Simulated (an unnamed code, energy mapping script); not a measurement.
# Sr2NiWO6: exchange couplings from total energies

Aim: the exchange couplings of Sr2NiWO6 from the energies of a few collinear orders, and the ordering temperature that they give.

Method: LDA with U = 4.8 eV on Ni d, ortho-atomic projectors, rVV10 dispersion, cold occupations; plane waves, U on orthogonalised atomic orbitals unless named otherwise, collinear spin, no spin–orbit coupling, in the unnamed code.

Report form: the programs' logs are mostly left out.

### 1. The structure

Symmetry: I4/m, No. 87, tetragonal system. Conventional cell: a = 5.557 Å, b = 5.557 Å, c = 7.913 Å, α = 90.00°, β = 90.00°, γ = 90.00°. Sr has 12 O at 2.62 to 2.97 Å nearest. Nearest to Ni lie 6 O at 2.02 to 2.04 Å. Nearest to W lie 6 O at 1.92 to 1.94 Å. Nearest to O lie 1 W at 1.92 Å and 1 Ni at 2.04 Å and 4 Sr at 2.62 to 2.97 Å. O has 1 W at 1.94 Å and 1 Ni at 2.02 Å and 4 Sr at 2.78 Å nearest. Farther neighbours and most contacts between anions are not listed.

A Hubbard U penalises fractional filling of the shell. It raises the cost of virtual hops to the neighbours, so couplings that rest on such hops usually weaken. Settings are also changed on purpose: rVV10 dispersion, cold occupations.

### 2. One set of occupation matrices for all orders

A corrected shell can settle in several orbital fillings. One parallel run, with an occupation width a fifth wider than the orders use, therefore is to supply the occupation matrices.

File input.yaml:

```yaml
crystal:
  lattice:
    - [-2.77855, 2.77855, 3.95655]
    - [2.77855, -2.77855, 3.95655]
    - [2.77855, 2.77855, -3.95655]
  atoms:
    - { symbol: Sr, position: [0.75, 0.25, 0.5] }
    - { symbol: Sr, position: [0.25, 0.75, 0.5] }
    - { symbol: Ni, position: [0.0, 0.0, 0.0], spin: 2.0 }
    - { symbol: W, position: [0.5, 0.5, 0.0] }
    - { symbol: O, position: [0.227, 0.289, 0.516] }
    - { symbol: O, position: [0.289, 0.773, 0.062] }
    - { symbol: O, position: [0.773, 0.711, 0.484] }
    - { symbol: O, position: [0.711, 0.227, 0.938] }
    - { symbol: O, position: [0.255, 0.255, 0.0] }
    - { symbol: O, position: [0.745, 0.745, 0.0] }
magnetization:
  spin_polarized: true
kpoints:
  mp_grid: { grid: [7, 7, 7] }
hamiltonian:
  xc: lda
  hubbard:
    sites: [{ species: Ni, l: d, u_eff: 4.8 }]
    projectors: ortho-atomic
  dispersion: rvv10
scf:
  occupations: { method: cold, width: 0.06 }
output:
  eigenvalues: true
```

Started as:

```bash
$ dft run input.yaml --threads 8 --pin off --max-ram 14336MiB --backend cpu --events-out ev --progress --plain --runs-dir out
```

Run time: 0.04 s. Hardware: 8 threads of AMD EPYC 7R43, shared host; peak memory 0.033 GiB.

The input was rejected at the start.

The program's message: “Error: inconsistent input (hamiltonian.dispersion, hamiltonian.xc): `dispersion: rvv10` has no canonical (b, C) pairing for the chosen semilocal exchange/correlation — only rPW86-x + PBE96-c (the orig …”

No matrices came of it, so the orders below start without them.

### 3. Parallel start in cell A (20 atoms)

Each cell gets its own parallel run on the same mesh, so that most of the mesh error cancels in the differences.

File input.yaml:

```yaml
crystal:
  lattice:
    - [2.77855, -2.77855, -3.95655]
    - [2.77855, -2.77855, 3.95655]
    - [-5.5571, -5.5571, 0.0]
  atoms:
    - { symbol: Sr, position: [0.0, 0.5, 0.25] }
    - { symbol: Sr, position: [0.5, 0.0, 0.75] }
    - { symbol: Sr, position: [0.5, 0.0, 0.25] }
    - { symbol: Sr, position: [0.0, 0.5, 0.75] }
    - { symbol: Ni, position: [0.5, 0.5, 0.5], spin: 2.0 }
    - { symbol: Ni, position: [0.0, 0.0, 0.0], spin: 2.0 }
    - { symbol: W, position: [0.0, 0.0, 0.5] }
    - { symbol: W, position: [0.5, 0.5, 0.0] }
    - { symbol: O, position: [0.531, 0.531, 0.242] }
    - { symbol: O, position: [0.031, 0.031, 0.742] }
    - { symbol: O, position: [0.242, 0.242, 0.469] }
    - { symbol: O, position: [0.742, 0.742, 0.969] }
    - { symbol: O, position: [0.969, 0.969, 0.258] }
    - { symbol: O, position: [0.469, 0.469, 0.758] }
    - { symbol: O, position: [0.258, 0.258, 0.031] }
    - { symbol: O, position: [0.758, 0.758, 0.531] }
    - { symbol: O, position: [0.245, 0.755, 0.5] }
    - { symbol: O, position: [0.745, 0.255, 0.0] }
    - { symbol: O, position: [0.755, 0.245, 0.5] }
    - { symbol: O, position: [0.255, 0.745, 0.0] }
magnetization:
  spin_polarized: true
kpoints:
  mp_grid: { grid: [5, 5, 4] }
hamiltonian:
  xc: lda
  hubbard:
    sites: [{ species: Ni, l: d, u_eff: 4.8 }]
    projectors: ortho-atomic
  dispersion: rvv10
scf:
  occupations: { method: cold, width: 0.05 }
output:
  eigenvalues: true
```

The job ended after 0.04 s (8 threads; peak memory 0.033 GiB).

The input was rejected at the start.

The program's message: “Error: inconsistent input (hamiltonian.dispersion, hamiltonian.xc): `dispersion: rvv10` has no canonical (b, C) pairing for the chosen semilocal exchange/correlation — only rPW86-x + PBE96-c (the orig …”

### 4. Run 2 (parallel; cell B, 20 atoms)

The parallel order again, as the reference for this cell.

File input.yaml:

```yaml
crystal:
  lattice:
    - [-5.5571, 0.0, 0.0]
    - [-2.77855, 2.77855, 3.95655]
    - [-2.77855, 8.33565, -3.95655]
  atoms:
    - { symbol: Sr, position: [0.625, 0.625, 0.125] }
    - { symbol: Sr, position: [0.125, 0.125, 0.625] }
    - { symbol: Sr, position: [0.375, 0.375, 0.875] }
    - { symbol: Sr, position: [0.875, 0.875, 0.375] }
    - { symbol: Ni, position: [0.0, 0.0, 0.0], spin: 2.0 }
    - { symbol: Ni, position: [0.5, 0.5, 0.5], spin: 2.0 }
    - { symbol: W, position: [0.75, 0.75, 0.75] }
    - { symbol: W, position: [0.25, 0.25, 0.25] }
    - { symbol: O, position: [0.5975, 0.1135, 0.1135] }
    - { symbol: O, position: [0.0975, 0.6135, 0.6135] }
    - { symbol: O, position: [0.5825, 0.6445, 0.6445] }
    - { symbol: O, position: [0.0825, 0.1445, 0.1445] }
    - { symbol: O, position: [0.4025, 0.8865, 0.8865] }
    - { symbol: O, position: [0.9025, 0.3865, 0.3865] }
    - { symbol: O, position: [0.4175, 0.3555, 0.3555] }
    - { symbol: O, position: [0.9175, 0.8555, 0.8555] }
    - { symbol: O, position: [0.8725, 0.3825, 0.8725] }
    - { symbol: O, position: [0.3725, 0.8825, 0.3725] }
    - { symbol: O, position: [0.6275, 0.1175, 0.6275] }
    - { symbol: O, position: [0.1275, 0.6175, 0.1275] }
magnetization:
  spin_polarized: true
kpoints:
  mp_grid: { grid: [6, 6, 3] }
hamiltonian:
  xc: lda
  hubbard:
    sites: [{ species: Ni, l: d, u_eff: 4.8 }]
    projectors: ortho-atomic
  dispersion: rvv10
scf:
  occupations: { method: cold, width: 0.05 }
output:
  eigenvalues: true
```

The job ended after 0.04 s (8 threads; peak memory 0.033 GiB).

The program refused the input before any cycle.

The program's message: “Error: inconsistent input (hamiltonian.dispersion, hamiltonian.xc): `dispersion: rvv10` has no canonical (b, C) pairing for the chosen semilocal exchange/correlation — only rPW86-x + PBE96-c (the orig …”

### 5. Mapping onto a Heisenberg model

Each energy difference is a sum of couplings weighted by the pairs that the order reverses. A few near shells are fitted to the differences by least squares. Energies are those extrapolated to zero occupation width, not the free energies F.

No pair of orders in one cell converged with its signs kept, so no coupling can be fitted.

### 6. What came out

```json
{
  "couplings": "not obtained"
}
```

What this shows: The program refused these inputs, so nothing was computed.

[Logs and program files are shortened in this print: banners, set-up blocks, solver, clock and traceback lines can be left out without a mark of their own.]

[Logs are printed without paths, hosts, clocks, repeated set-up lines and the standing remarks that a program may print on its own settings, such as how far it seeks lower states.]

[Hosts, paths, dates, database ids (printed as entryN), source tags and the programs' standing remarks are cut or masked in the printed files.]

[Where a cell is said to come from a database of computed structures, the database is the Materials Project.]
